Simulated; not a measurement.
# Formation energy and levels of the substitutional impurity Te_O in SnO2 (P4_2/mnm), part 2 of 2

Aim: at which Fermi levels does Te_O in SnO2 (P4_2/mnm) change its charge? The model is a cell of 72 host atoms with 1 O taken out and 1 Te put in.

Place-levels on r2SCAN runs: charge-transition levels and formation energies with image-charge correction and potential alignment at the atomic sites; PAW set soft_1.

So far: Set-up; What was run first; Placing the levels, r2SCAN.

**3. Placing the levels, r2SCAN (continued)**

Levels between the charges placed, in eV above the valence top:

```csv
,gap (eV),(+1/0),(0/−1)
r2SCAN,1.80,1.57,1.81
```

Corrections by state:

```
charge  moment (μB)  image terms and alignment (eV)  band filling (eV)                                  ε used  over the lowest of its charge, as the program ranks them, band filling apart (eV)
    +1          1.0                           0.542                  -  principal values (10.42, 13.48, 13.48)                                                                              0.000
     0          0.0                           0.000                  -                                       -                                                                              0.000
    −1          1.0                          -0.322             -1.274  principal values (10.42, 13.48, 13.48)                                                                              0.000
```

The charged structures listed were also run neutral, and place-levels reads from each pair, by the potential or the spins, how wide the charge is by which they differ; that can be the carrier of either run.

| charge | rms radius (Å) | spread where it is widest against the cell (Å) | wide from (Å) | reading |
| --- | --- | --- | --- | --- |
| +1 | 2.7 | 1.83 | 1.65 | wide |
| −1 | 5.8 | 3.64 | 1.65 | wide |

The neutral runs of these pairs need not share the spin of the lowest neutral state, and very wide values only mean spread over the cell.

From the program's caveats on the states, each cut to its opening words:

- charge +1 (1 μB): it parts from the run at its places by a charge that spreads by about 1.8 Å along one vector (1.6 Å or more is wide), by the spins about the atoms, where the [...]
- charge +1 (1 μB): its alignment with the host at atomic sites is doubtful: the mean over the far sites moves by -0.1046 eV from their farther parts to their nearer, more than [...]
- charge +1 (1 μB): its displacements don't fall off away from the defect: farther atoms stand 0.061 Å off the host's places
- charge +1 (1 μB), −1 (1 μB): flagged: stability check not made
- charge 0: its alignment with the host at atomic sites is doubtful: the mean over the far sites moves by -0.0937 eV from their farther parts to their nearer, more than [...]
- charge 0: its displacements don't fall off away from the defect: farther atoms stand 0.05 Å off the host's places
- charge −1 (1 μB): it parts from the run at its places by a charge that spreads by about 3.6 Å along one vector (1.6 Å or more is wide), by its potential at epsilon [4.6, 4.6, [...]
- charge −1 (1 μB): a band-filling correction moves a carrier to the host's band edge, which changes its energy by -1.274 eV
- charge −1 (1 μB): its alignment with the host at atomic sites is doubtful: the mean over the far sites moves by -0.1176 eV from their farther parts to their nearer, more than [...]
- charge −1 (1 μB): its displacements don't fall off away from the defect: farther atoms stand 0.052 Å off the host's places

The host's formation energy from the elements is -1.867 eV per atom; it sets how far the chemical potentials can move.

Limit set by the element alone; other compounds of these elements are not counted. Chemical potentials from the elements' reference states: O 0.00 eV, Sn -5.60 eV, Te 0.00 eV. Formation energy by charge state (O-rich; gap 1.80 eV):

| charge | at valence top (eV) | at conduction bottom (eV) | correction included (eV) |
| --- | --- | --- | --- |
| +1 | 7.15 | 8.94 | 0.54 |
| 0 | 8.72 | 8.72 | 0.00 |
| −1 | 10.53 | 8.74 | -1.60 |

| Fermi level (eV) | lowest formation energy (eV) |
| --- | --- |
| 0.00 | 7.15 |
| 0.16 | 7.31 |
| 0.33 | 7.47 |
| 0.49 | 7.64 |
| 0.65 | 7.80 |
| 0.82 | 7.96 |
| 0.98 | 8.13 |
| 1.14 | 8.29 |
| 1.31 | 8.45 |
| 1.47 | 8.62 |
| 1.63 | 8.72 |
| 1.80 | 8.72 |

Limit set by the element alone; other compounds of these elements are not counted. Chemical potentials from the elements' reference states: Sn 0.00 eV, O -2.80 eV, Te 0.00 eV. Formation energies (Sn-rich), with the Fermi level at the valence top and at the conduction bottom (gap 1.80 eV):

```
charge  at valence top (eV)  at conduction bottom (eV)  correction included (eV)
    +1                 4.35                       6.14                      0.54
     0                 5.92                       5.92                      0.00
    −1                 7.73                       5.94                     -1.60
```

```json
{"Fermi level (eV)": "0.00", "lowest formation energy (eV)": "4.35"}
{"Fermi level (eV)": "0.16", "lowest formation energy (eV)": "4.51"}
{"Fermi level (eV)": "0.33", "lowest formation energy (eV)": "4.67"}
{"Fermi level (eV)": "0.49", "lowest formation energy (eV)": "4.84"}
{"Fermi level (eV)": "0.65", "lowest formation energy (eV)": "5.00"}
{"Fermi level (eV)": "0.82", "lowest formation energy (eV)": "5.16"}
{"Fermi level (eV)": "0.98", "lowest formation energy (eV)": "5.33"}
{"Fermi level (eV)": "1.14", "lowest formation energy (eV)": "5.49"}
{"Fermi level (eV)": "1.31", "lowest formation energy (eV)": "5.65"}
{"Fermi level (eV)": "1.47", "lowest formation energy (eV)": "5.82"}
{"Fermi level (eV)": "1.63", "lowest formation energy (eV)": "5.92"}
{"Fermi level (eV)": "1.80", "lowest formation energy (eV)": "5.92"}
```

**4. The same at the relaxations' own k-points**

The relaxations' own energies give the levels at their sampling, for comparison.

Contents of levels.relax_mesh.yaml:

```yaml
host:
  run: host.relax.run
states: [qm1_M1.relax.run, q0.relax.run, qp1_M1.relax.run]
chemical_potentials:
  O:
    energy: -565.989614
    dataset: <sha256 of the dataset>
  Te:
    energy: -6994.903559
    dataset: <sha256 of the dataset>
```

On the command line:

```sh
> dft place-levels levels.relax_mesh.yaml -- --threads 4 --pin off --max-ram 15073MiB
```

Output:

```text
(+1/0) 1.580 eV above the valence edge, 0.215 eV under the conduction edge
[...]
formation energy of charge +1: +7.149 eV with the Fermi level at the valence edge
formation energy of charge 0: +8.730 eV with the Fermi level at the valence edge
formation energy of charge -1: +10.544 eV with the Fermi level at the valence edge
  edges by r2scan, gap 1.795 eV; the host is sampled to repeats of 13.46 Å
[... the lines on each state left out ...]
```

Run time: 0.15 s. Hardware: 4 threads of Arm Neoverse V1, shared host.

Levels between neighbouring charges, in eV above the valence top:

```
                        gap (eV)  (+1/0)  (0/−1)
one point at (¼, ¼, ¼)      1.80    1.58    1.81
  a 2×2×2 shifted mesh      1.80    1.57    1.81
```

Going from one point at (¼, ¼, ¼) to a 2×2×2 shifted mesh moves the levels that carry no band-filling term by up to 0.01 eV and formation energies against the elements by up to 0.01 eV; band-filling terms, which differ between samplings, are in these energies.

**5. Results**

| Item | Value |
| --- | --- |
| gap of the host | 1.80 eV (r2SCAN) |
| level (plus 1/0) | 1.57 eV above the valence top |
| level (0/minus 1) | 1.81 eV above the valence top, past the conduction bottom (3.09 eV above the valence top without the band-filling term) |
| lowest of the charges placed, just above the valence top (0.02 eV) | +1 |
| lowest of the charges placed, just below the conduction bottom (0.02 eV) | 0 |
| lowest formation energy at mid-gap of the charges run, O-rich | 8.04 eV |
| lowest formation energy at mid-gap of the charges run, Sn-rich | 5.24 eV |

What this shows: Of the charges placed (−1, 0 and +1), the lowest changes at 1.57 eV (+1/0) above the valence top, in a gap of 1.80 eV. (+1/0) lies nearer to a band edge than the share of the finite-size correction in it (0.54 eV), and that correction holds for a localised charge alone. Charges above +1 were not placed, so these runs say nothing of levels that involve them. States placed: +1 at 1 μB; 0 at 0 μB; −1 at 1 μB. Other spin states or structures, where not listed, weren't placed. The program finds carriers beyond a band edge of the host and adds a band-filling term at charge −1 (-1.27 eV); steps to such a charge show no bound level, and a defect level inside a band would be read the same way. At charge −1 and 0 the atom put in ends up to 0.8 Å from its starting place, so the name tells the start alone and the levels can join different sites. Te is taken at its element; compounds, which aren't counted here, bound the chemical potentials and would shift these formation energies. Going from one point at (¼, ¼, ¼) to a 2×2×2 shifted mesh moves the levels that carry no band-filling term by up to 0.01 eV and formation energies against the elements by up to 0.01 eV; band-filling terms, which differ between samplings, are in these energies. The program doubts the alignment of potentials for at least one state, a sign that the cell is small. Limits: r2SCAN makes the gap too small and tends to spread out bound carriers; where a gas molecule sets a chemical potential or the host's formation energy, its binding is uncorrected; spin–orbit coupling, which can matter with heavy atoms, is left out.

Computed beside measured:

| quantity | measured | r2SCAN |
| --- | --- | --- |
| band gap (least gap of the host) (eV) | 3.6 | 1.80 (-1.80 eV) |

Measured values from pmc:6679235 (2019).

Verdict: The band gap is off by -1.80 eV. Local and semilocal functionals usually give gaps below the measured ones. Spin-orbit coupling, left out here, can change the gap with such heavy elements. Zero-point and thermal motion shift the measured gap.

[Logs are printed without paths, hosts, clocks, repeated set-up lines and the standing remarks that a program may print on its own settings, such as how far it seeks lower states.]

[Hosts, paths, dates, database ids (printed as entryN), source tags and the programs' standing remarks are cut or masked in the printed files.]

[Where a table of states has a column of steps, it counts the stored structures, which are thinned; the runs took as many ionic steps or more.]

[A defect's name tells the site on which it was built; relaxed atoms can leave that site.]

[For some hosts the program warned that the k-mesh of the response run may be too coarse for force constants and the static dielectric constant; such warnings are not shown here.]
